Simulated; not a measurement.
# Polarisability and absorbance of two-dimensional ZnH2O2 (model structure), part 2 of 2

Wanted: the polarisability per area and the absorbance of a ZnH2O2 (model structure) sheet. The structure is a model built here, which may or may not match a known phase.

DFT, PBE, plane-wave PAW, default files, scalar-relativistic, independent-particle optical response without local fields.

So far: The starting structure; Relaxation.

## 3. Ground state and bands

The self-consistent density comes first; it also tells whether there is a gap, which decides the occupations and the need for a Drude term.

This step: DFT, PBE, plane-wave PAW, default files, scalar-relativistic, ground state.

The input, input.yaml:

```yaml
crystal:
  lattice:
    - [3.2357251687, 0.0036848085, 0.0]
    - [-1.6214465929, 2.800669668, 0.0]
    - [0.0, 0.0, 31.5104147936]
  atoms:
    - { symbol: Zn, position: [0.0297058846, 0.0361343681, 0.3182155265] }
    - { symbol: O, position: [0.6963791556, 0.3694169686, 0.2855763907] }
    - { symbol: O, position: [0.3629975824, 0.7027835869, 0.3508537196] }
    - { symbol: H, position: [0.6963539279, 0.3692258123, 0.2548843846] }
    - { symbol: H, position: [0.3629460294, 0.7028930141, 0.3815459807] }
  periodic: [true, true, false]
kpoints:
  mp_grid: { grid: [9, 9, 1] }
  band_path:
    path:
      - [0.0, 0.0, 0.0]
      - [0.33336225, -0.6667245, 0.0]
      - [0.66663775, -0.3332755, 0.0]
      - [0.5, 0.0, 0.0]
      - [0.0, 0.0, 0.0]
    npoints: 15
scf:
  occupations: { method: fermi_dirac, width: 0.05 }
  n_extra_bands: 9
hamiltonian:
  xc: pbe
  pseudopotentials: { kind: paw }
output:
  forces: true
  stress: true
  populations: true
  write_bands: true
  write_density: true
  write_potential: true
  elf: true
  volumetric_format: npy
```

Command:

```bash
$ dft run input.yaml --threads 4 --pin off --max-ram 8192MiB --backend cpu --events-out ev --progress --plain --runs-dir out
```

Numbers of over 12 decimals in the logs are rounded to 6 here.

The log of the run:

```text
[...]
Crystal: 5 atoms, lattice volume = 285.742 Å³
Basis set: ecut = 420 eV, 5685 PW (Γ), exchange–correlation on 48×48×432 points (8 copies of the dense FFT grid, shifted against one another)
Bands: 22, of which v1, the nominal top of the filled ones, is band 13 counted from 1 (12 counted from 0)
Symmetry: 1 space group operations
[...]
k-points: 41 of 81 (time reversal used)
[...]
SCF iter   1: F=—  HF=-4486.219925 eV  |F-HF|=—  |Δ(HF+E_count)|=         —  Δρ=1.28e-3  dr2=6.03e-3  ethr=1.77e-3  ⟨swp⟩=7.3  Hψ=5485  notcnv=0  defer=20
[...]
SCF iter   7: F=-4486.219427 eV  HF=-4486.219427 eV  |F-HF|=1.49e-8  |Δ(HF+E_count)|=   8.25e-8  Δρ=2.24e-6  dr2=1.07e-8  ethr=3.85e-10  ⟨swp⟩=18.7  Hψ=7846  notcnv=0
SCF 1 converged in 7 iterations: F = -4486.219427 eV  dr2 = 1.07e-8
[...]
NSCF: frozen V_eff on 61 k-points
SCF converged after 7 iterations
Free energy (F): -4486.219427 eV
[...]
Internal energy: -4486.219427 eV  (E = F + TS)
E sigma→0 (E₀):  -4486.219427 eV
Fermi energy:    -2.750130 eV
[...]
--- Forces (eV/Å), atoms counted from 1 ---
  atom   1  Zn     0.00001202    -0.00039882    -0.00021883
  atom   2  O     -0.00001041     0.00002018    -0.00026093
  atom   3  O     -0.00008155     0.00025034     0.00085447
  atom   4  H     -0.00031312     0.00031344     0.00005689
  atom   5  H      0.00039291    -0.00018552    -0.00040104
  max |Σ_I F_I| component: 3.06e-5 eV/Å
--- 2D stress c σ (N/m, compression-positive) ---
        0.032698       0.003543       0.000000
        0.003543       0.031378       0.000000
        0.000000       0.000000       0.000000
  P = ½ c Tr σ = 0.0320 N/m
--- Band table (eV; the first three rows and the last of 41) ---
  k-point 0: bands = [... 9 lower, -4.9733, -4.9726, -4.0051, -4.0046, -1.6409 (-1.6409°), -0.8876 (-0.8876°), 0.1421, 0.2770, ... 5 higher]
  k-point 1: bands = [... 9 lower, -5.3961, -5.0643, -4.3037, -4.0225, -1.2374 (-1.2374°), -0.6515 (-0.6515°), 0.4004, 0.5148, ... 5 higher]
  k-point 2: bands = [... 9 lower, -6.1396, -5.3388, -4.9794, -4.0385, -0.3413 (-0.3413°), -0.0012 (-0.0013°), 1.1429, 1.2181, ... 5 higher]
  k-point 40: bands = [... 9 lower, -6.7981, -6.3412, -5.4279, -4.2528, 1.6611 (1.6611°), 1.8198 (1.8198°), 3.2145, 3.3015, ... 5 higher]
  ° read free of the cell's end (the report's vacuum.weakly_bound_levels)
--- Löwdin populations: 5 sites ---
  site symbol       q [e]
     0     Zn     10.5433
     1      O      6.9832
     2      O      6.9831
     3      H      0.6193
     4      H      0.6193
  spilling = 0.009686 (of n_electrons = 26.000000)
```

Elapsed: 7.8 s, on 4 threads of Intel Xeon Platinum 8488C (Sapphire Rapids), shared host; peak memory 0.76 GiB; 29 s of CPU time.

In the SCF lines HF is the Harris–Foulkes energy and dr2 the Hartree energy of the density residual, in eV; the loop may stop once dr2 is under the threshold and the program's other checks hold. Hψ counts applications of the Hamiltonian.

Read-outs, printed or worked out from the files:

* free energy: -4486.2194 eV
* Fermi energy: -2.750 eV
* gap by band count: 2.364 eV
* electrons: 26
* symmetry operations: 1
* gap on the k-mesh: 2.364 eV
* gap on the path: 2.364 eV
* least direct gap on the path: 2.364 eV

There is a gap, 2.36 eV on the path, so no carriers' term is needed.

The electronic bands at the labelled points (eV, zero at the Fermi level; v1 is the highest filled band, c1 the lowest empty one):

```tsv
point	v4	v3	v2	v1	c1	c2	c3	c4
Γ	-2.22	-2.22	-1.25	-1.25	1.11	1.86	2.89	3.03
0.53 of the way	-3.91	-3.28	-1.99	-1.77	3.33	3.51	4.78	4.83
X	-4.53	-3.39	-2.40	-2.40	6.55	6.55	6.93	7.78
0.47 of the way	-3.98	-3.44	-3.23	-1.27	5.25	5.43	6.42	6.53
A1	-4.53	-3.39	-2.40	-2.40	6.55	6.55	6.93	7.78
0.53 of the way	-4.10	-3.75	-2.75	-1.68	5.66	5.79	6.71	6.83
Y	-3.99	-3.33	-3.33	-1.26	5.24	5.42	6.41	6.53
0.53 of the way	-3.46	-2.62	-2.30	-1.29	2.51	2.83	3.99	4.06
Γ	-2.22	-2.22	-1.25	-1.25	1.11	1.86	2.89	3.03
```

Valence density in the ca plane at fractional y = 0.369, with atoms of O and H within 0.2 Å of it. It is the smooth field of the valence electrons, not physical close to the nuclei.

Ten steps, logarithmic in the rise over the least value, from '0' (0.0 e/Å³) to '9' (5.8 e/Å³), each cell a mean:
```
00000000000000000001235665322211000000000000
00000000000000000002468997421100000000000000
00000000000000000002578997421100000000000000
00000000000000000001346886321110000000000000
00000000000000000000123444333321100000000000
00000000000000000000001223344432100000000000
00000000000000000000001123444442100000000000
00000000000000000000012333333332100000000000
```
Atoms in or near the plane, at fractional coordinates: O at (0.29, 0.70), H at (0.25, 0.70).

Electrostatic potential energy in the ca plane at fractional y = 0.369, with atoms of O and H within 0.2 Å of it. With pseudopotentials it is smooth inside the atoms' cores, unlike the true potential.

Ten even steps from '0' (-25 eV) to '9' (2 eV), each cell a mean:
```
99999999999999999888547899999999999999999999
99999999999999998511001899999999999999999999
99999999999999998300000799999999999999999999
99999999999999998765215899999999999999999999
99999999999999999999988888999999999999999999
99999999999999999999998667899999999999999999
99999999999999999999997557899999999999999999
99999999999999999999998778999999999999999999
```
Atoms in or near the plane, at fractional coordinates: O at (0.29, 0.70), H at (0.25, 0.70).

## 4. Spectrum

With the density converged, the vertical transitions are summed over the zone.

This step: DFT, PBE, plane-wave PAW, default files, scalar-relativistic, independent-particle optical response without local fields.

input.yaml, the sections that differ from step 3:

```yaml
kpoints:
  mp_grid: { grid: [9, 9, 1] }
scf:
  occupations: { method: fixed }
output:
  optics:
    e_range: [0, 15]
    de: 0.05
    sigma: 0.1
    nscf_kmesh: { grid: [14, 14, 1] }
    bands: { spectra_wanted_up_to: 15 }
# crystal, hamiltonian: as in step 3
```

The log of the run:

```text
[...]
Crystal: 5 atoms, lattice volume = 285.742 Å³
Basis set: ecut = 420 eV, 5685 PW (Γ)
Bands: 18, of which v1, the nominal top of the filled ones, is band 13 counted from 1 (12 counted from 0)
Symmetry: 1 space group operations
[...]
k-points: 41 of 81 (time reversal used)
[...]
SCF iter   1: F=—  HF=-4486.220099 eV  |F-HF|=—  |Δ(HF+E_count)|=         —  Δρ=1.28e-3  dr2=6.02e-3  ethr=1.77e-3  ⟨swp⟩=5.2  Hψ=3344  notcnv=0  defer=123
[...]
SCF iter  11: F=-4486.219552 eV  HF=-4486.219552 eV  |F-HF|=4.09e-11  |Δ(HF+E_count)|=  1.36e-11  Δρ=1.71e-8  dr2=6.66e-13  ethr=1.00e-12  ⟨swp⟩=12.9  Hψ=3725  notcnv=0
SCF 1 converged in 11 iterations: F = -4486.219552 eV  dr2 = 6.66e-13
[...]
output.optics: what the bands over the 66 summed would add to eps1, eps2 and the energy-loss function is held between a lower and an upper bound (8 Lanczos steps). eps1, eps2 and their loss function (loss_summed_bands) are given on every row as the summed bands alone make them. Along an axis, on a row where the two bounds hold the loss function to about 1 % of the greater of itself and 0.5 % of |1/eps|, its cell (loss_completed) is given, with the completed eps1 and eps2 that it is formed of (a cell that is left empty reads nan in the table and null in the record). The two bounds hold it so along every axis on all 301 rows up to 15.000 eV. [rest of the remark cut]
SCF converged after 11 iterations
Free energy (F): -4486.219552 eV
[...]
Internal energy: -4486.219552 eV  (E = F + TS)
E sigma→0 (E₀):  -4486.219552 eV
Fermi energy:    -4.004727 eV
[...]
--- Band table (eV; the first three rows and the last of 41) ---
  k-point 0: bands = [... 9 lower, -4.9734, -4.9727, -4.0052, -4.0047, -1.6403 (-1.6403°), -0.8870 (-0.8870°), 0.0988 (-0.0046°?), 0.2218, ... 1 higher]
  k-point 1: bands = [... 9 lower, -5.3962, -5.0644, -4.3038, -4.0226, -1.2367 (-1.2367°), -0.6508 (-0.6508°), 0.3547 (0.2349°?), 0.4594, ... 1 higher]
  k-point 2: bands = [... 9 lower, -6.1397, -5.3389, -4.9794, -4.0386, -0.3404 (-0.3404°), -0.0004 (-0.0004°), 1.0939, 1.1628, ... 1 higher]
  k-point 40: bands = [... 9 lower, -6.7982, -6.3413, -5.4280, -4.2529, 1.6621 (1.6621°), 1.8208 (1.8209°), 3.1788 (3.0729°?), 3.2489, ... 1 higher]
  ° read free of the cell's end (the report's vacuum.weakly_bound_levels)
  °? not known for the slab's own: over its row's bound_up_to_ev there, or no deeper under its free states than its continued_xc_part_ev in size
```

Wall time 62 s (4 threads); peak memory 2.1 GiB; 4 min of CPU time.

This step gave:

```
static polarisability along x                         : 0.9403 Å
onset (0.5 % absorbance, or the direct gap if higher) : 3.095 eV
strongest absorbance peak                             : 14.26 eV
peak absorbance                                       : 10.87 %
least direct gap on the mesh                          : 2.364 eV
bands summed                                          : 66
spectra valid up to                                   : 20.40 eV
program's estimate of the k-sum error in Im epsilon   : 0.13 %
electrons in the f-sum                                : 8.550
```

The absorbance of the free sheet, E ∥ x or y has structure finer than the step of the table below, so its rows give means over 0.5 eV, whole bins alone (the curve runs from 0 to 15 eV). Peaks (eV: height): 9.25: 6.38, 11.15: 6.52, 14.25: 10.9.

Table of absorbance of the free sheet, E ∥ x or y by photon energy; means over each step:

```tsv
photon energy (eV)	absorbance of the free sheet, E ∥ x or y (%)
2.0	7.1e-5
2.5	0.0825
3.0	0.419
3.5	1.87
4.0	1.57
4.5	1.24
5.0	1.21
5.5	1.44
6.0	1.88
6.5	2.60
7.0	2.47
7.5	3.27
8.0	3.88
8.5	4.84
9.0	5.82
9.5	6.06
10.0	5.50
10.5	5.33
11.0	5.73
11.5	5.52
12.0	4.93
12.5	5.93
13.0	5.97
13.5	7.43
14.0	8.89
14.5	9.06
```

The Im polarisability per area, E ∥ x or y has structure finer than the step of the table below, so its rows give means over 0.25 eV, whole bins alone (the curve runs from 0 to 15 eV). Peaks (eV: height): 3.450: 1.01, 9.250: 1.16, 11.100: 0.986, 12.450: 0.863, 13.700: 1.16, 14.250: 1.35.

Table of Im polarisability per area, E ∥ x or y by photon energy; means over each step:

```tsv
photon energy (eV)	Im polarisability per area, E ∥ x or y (Å)
2.00	0
2.25	0.00327
2.50	0.0496
2.75	0.105
3.00	0.178
3.25	0.541
3.50	0.950
3.75	0.781
4.00	0.620
4.25	0.520
4.50	0.439
4.75	0.370
5.00	0.366
5.25	0.437
5.50	0.396
5.75	0.473
6.00	0.494
6.25	0.564
6.50	0.662
6.75	0.633
7.00	0.564
7.25	0.566
7.50	0.741
7.75	0.750
8.00	0.798
8.25	0.843
8.50	0.960
8.75	0.992
9.00	1.08
9.25	1.14
9.50	1.05
9.75	1.00
10.00	0.914
10.25	0.854
10.50	0.851
10.75	0.797
11.00	0.871
11.25	0.912
11.50	0.820
11.75	0.655
12.00	0.666
12.25	0.795
12.50	0.823
12.75	0.710
13.00	0.776
13.25	0.823
13.50	0.886
13.75	1.11
14.00	1.03
14.25	1.25
14.50	1.06
14.75	0.998
```

Table of Re polarisability per area, E ∥ x or y by photon energy:

```tsv
photon energy (eV)	Re polarisability per area, E ∥ x or y (Å)
0.0	0.940
0.5	0.946
1.0	0.965
1.5	1.000
2.0	1.07
2.5	1.22
3.0	1.42
3.5	1.13
4.0	0.738
4.5	0.726
5.0	0.881
5.5	0.875
6.0	0.909
6.5	0.874
7.0	0.808
7.5	0.924
8.0	0.858
8.5	0.829
9.0	0.679
9.5	0.361
10.0	0.278
10.5	0.249
11.0	0.414
11.5	0.128
12.0	0.334
12.5	0.185
13.0	0.288
13.5	0.393
14.0	0.153
14.5	-0.194
15.0	-0.399
```

## 5. Static response with local fields

Perturbation theory gives the static response with local fields and the functional's kernel, and it needs no empty bands.

This step: DFT, PBE, plane-wave PAW, default files, scalar-relativistic, static field response by perturbation theory with local fields.

Changes to input.yaml since step 4:

```diff
@@ -19,8 +19,2 @@
   pseudopotentials: { kind: paw }
-output:
-  optics:
-    e_range: [0, 15]
-    de: 0.05
-    sigma: 0.1
-    nscf_kmesh: { grid: [14, 14, 1] }
-    bands: { spectra_wanted_up_to: 15 }
+dielectric: {}
```

The log of the run:

```text
[...]
Crystal: 5 atoms, lattice volume = 285.742 Å³
Basis set: ecut = 420 eV, 5685 PW (Γ), exchange–correlation on 48×48×432 points (8 copies of the dense FFT grid, shifted against one another)
Bands: 18, of which v1, the nominal top of the filled ones, is band 13 counted from 1 (12 counted from 0)
Symmetry: 1 space group operations
k-points: 41 of 81 (time reversal used)
[...]
SCF iter   1: F=—  HF=-4486.219855 eV  |F-HF|=—  |Δ(HF+E_count)|=         —  Δρ=1.28e-3  dr2=6.04e-3  ethr=1.77e-3  ⟨swp⟩=5.2  Hψ=3343  notcnv=0  defer=123
[...]
SCF iter   9: F=-4486.219427 eV  HF=-4486.219427 eV  |F-HF|=3.27e-11  |Δ(HF+E_count)|=   1.56e-8  Δρ=1.75e-7  dr2=8.00e-11  ethr=1.00e-12  ⟨swp⟩=12.3  Hψ=4418  notcnv=0
SCF 1 converged in 9 iterations: F = -4486.219427 eV  dr2 = 8.00e-11
[...]
DFPT response loops at Γ: preconditioner auto → none (the input reference at scf.mixing.eps_inf says where Resta's filter doesn't serve); β = 0.50; Broyden in place of MSR1
── the response to a field inside a basis, on 10×10×1 k-points: an SCF that follows is theirs, and a resumed run solves both again ──
Bands: 14, of which v1, the nominal top of the filled ones, is band 13 counted from 1 (12 counted from 0)
k-points: 50 of 100 (time reversal used)
[...]
Eigensolver: Dense (50 Hₖ)
SCF iter   1: F=—  HF=-4486.222789 eV  |F-HF|=—  |Δ(HF+E_count)|=         —  Δρ=2.09e-4  dr2=2.95e-5  ethr=1.00e-1
[...]
SCF iter   4: F=-4486.222797 eV  HF=-4486.222797 eV  |F-HF|=2.16e-8  |Δ(HF+E_count)|=   2.10e-6  Δρ=3.67e-6  dr2=1.62e-8  ethr=1.97e-8
SCF 1 converged in 4 iterations: F = -4486.222797 eV  dr2 = 1.62e-8
[...]
SCF converged after 9 iterations
Free energy (F): -4486.219427 eV
[...]
Internal energy: -4486.219427 eV  (E = F + TS)
E sigma→0 (E₀):  -4486.219427 eV
Fermi energy:    -4.004737 eV
[...]
--- Band table (eV; the first three rows and the last of 41) ---
  k-point 0: bands = [... 9 lower, -4.9734, -4.9727, -4.0052, -4.0047, -1.6411 (-1.6411°), -0.8880 (-0.8881°), 0.1389, 0.2733, ... 1 higher]
  k-point 1: bands = [... 9 lower, -5.3962, -5.0644, -4.3038, -4.0226, -1.2376 (-1.2376°), -0.6519 (-0.6519°), 0.3970, 0.5110, ... 1 higher]
  k-point 2: bands = [... 9 lower, -6.1397, -5.3389, -4.9794, -4.0386, -0.3415 (-0.3415°), -0.0016 (-0.0017°), 1.1394, 1.2143, ... 1 higher]
  k-point 40: bands = [... 9 lower, -6.7982, -6.3413, -5.4280, -4.2529, 1.6609 (1.6609°), 1.8196 (1.8196°), 3.2120, 3.2979, ... 1 higher]
  ° read free of the cell's end (the report's vacuum.weakly_bound_levels)
--- Dielectric response (ions clamped): 3 representative field directions + reference, inside a basis on a mesh of 100 k-points (Σ response iterations 18) ---
  ε∞ (high-frequency dielectric tensor):
        1.370045    -0.000009     0.000005
       -0.000009     1.370050    -0.000004
        0.000005    -0.000004     1.113739
  α∞ (the layer's polarisability for a field applied outside it; Å, Gaussian; ε∞ is over the cell's 31.510 Å):
        0.927896    -0.000024     0.000011
       -0.000024     0.927906    -0.000010
        0.000011    -0.000010     0.285203
  Born effective charges Z* (e; rows j = field, columns β = displacement):
    site 0:
         2.44430    0.00003   -0.00022
         0.00004    2.44417    0.00015
         0.00008    0.00006    0.59068
    site 1:
        -1.49521    0.00004    0.00015
         0.00009   -1.49509    0.00015
        -0.00006    0.00010   -0.32078
    site 2:
        -1.49511    0.00007    0.00011
         0.00011   -1.49520    0.00009
        -0.00013    0.00002   -0.32073
    site 3:
         0.27300   -0.00009   -0.00008
        -0.00014    0.27302   -0.00026
         0.00003   -0.00012    0.02545
    site 4:
         0.27303   -0.00005    0.00004
        -0.00009    0.27310   -0.00014
         0.00008   -0.00006    0.02538
  Z* charge neutrality: 3.172e-3 e pre-enforcement
  solved inside a basis spanned on kpoints, on 10×10×1 k-points, its susceptibility summed on 14×14×1: ε∞ is read to err by 2.2e-3, Z* by 1.5e-2 e (field_mesh: kpoints solves on kpoints); Z* is corrected for what the basis lacks
```

The job ended after 31 s (4 threads; peak memory 1.4 GiB; 1.9 min of CPU time).

Numbers from this step:

| Quantity | Value |
| --- | --- |
| static polarisability along x | 0.9279 Å |

Polarisability per area with local fields (Å):

```
0.9279 0.0000 0.0000
0.0000 0.9279 0.0000
0.0000 0.0000 0.2852
```

Diagonal elements. Born, by row:

```tsv
atom	Z*xx (e)	Z*yy (e)	Z*zz (e)
Zn1	2.444	2.444	0.591
O2	-1.495	-1.495	-0.321
O3	-1.495	-1.495	-0.321
H4	0.273	0.273	0.025
H5	0.273	0.273	0.025
```

The principal values of the polarisability per area with local fields are 0.2852, 0.9279 and 0.9279 Å.

## 6. Outcome

```yaml
gap_on_the_path: 2.36 eV
least_direct_gap_on_the_path: 2.36 eV
static_polarisability_along_x: 0.940 Å
onset_0p5_absorbance_or_the_direct_gap_if_higher: 3.09 eV
strongest_absorbance_peak: 14.3 eV
peak_absorbance: 10.9 %
static_polarisability_along_x_static_response_with_local_fields: 0.928 Å
```

In words: At this level (PBE, independent particles) the ZnH2O2 sheet has a static in-plane polarisability of 0.94 Å (0.93 Å with local fields) and absorbs 0.0 % of green light at normal incidence. The gap on the path is direct, 2.36 eV. The absorbance passes 0.5 % only at 3.09 eV, 0.73 eV above the least direct gap: the lowest transitions are weak or forbidden for this polarisation, or few states take part. In the base run the highest peak of the absorbance is 10.9 % of normally incident light, at 14.26 eV (E ∥ x, up to 15 eV). With local fields and the functional's kernel the static response is 0.928 against 0.940 for independent particles (-1 %). In the base spectrum excitons and phonon-assisted transitions are missing, and so are local fields; PBE gaps are as a rule too small, which pulls the onset down and the polarisability up. In the base run ε includes the program's bounded estimate of what the bands above those summed add. In the base run the cell is 31.5 Å high, and the in-plane polarisability is (ε − 1) times that height over 4π; a run in another cell uses its own height. Besides steps told in other documents, this task had 1 step that ran out of time; those not told in a step above aren't shown.

[Logs are printed without paths, hosts, clocks, repeated set-up lines and the standing remarks that a program may print on its own settings, such as how far it seeks lower states.]

[Hosts, paths, dates, database ids (printed as entryN), source tags and the programs' standing remarks are cut or masked in the printed files.]
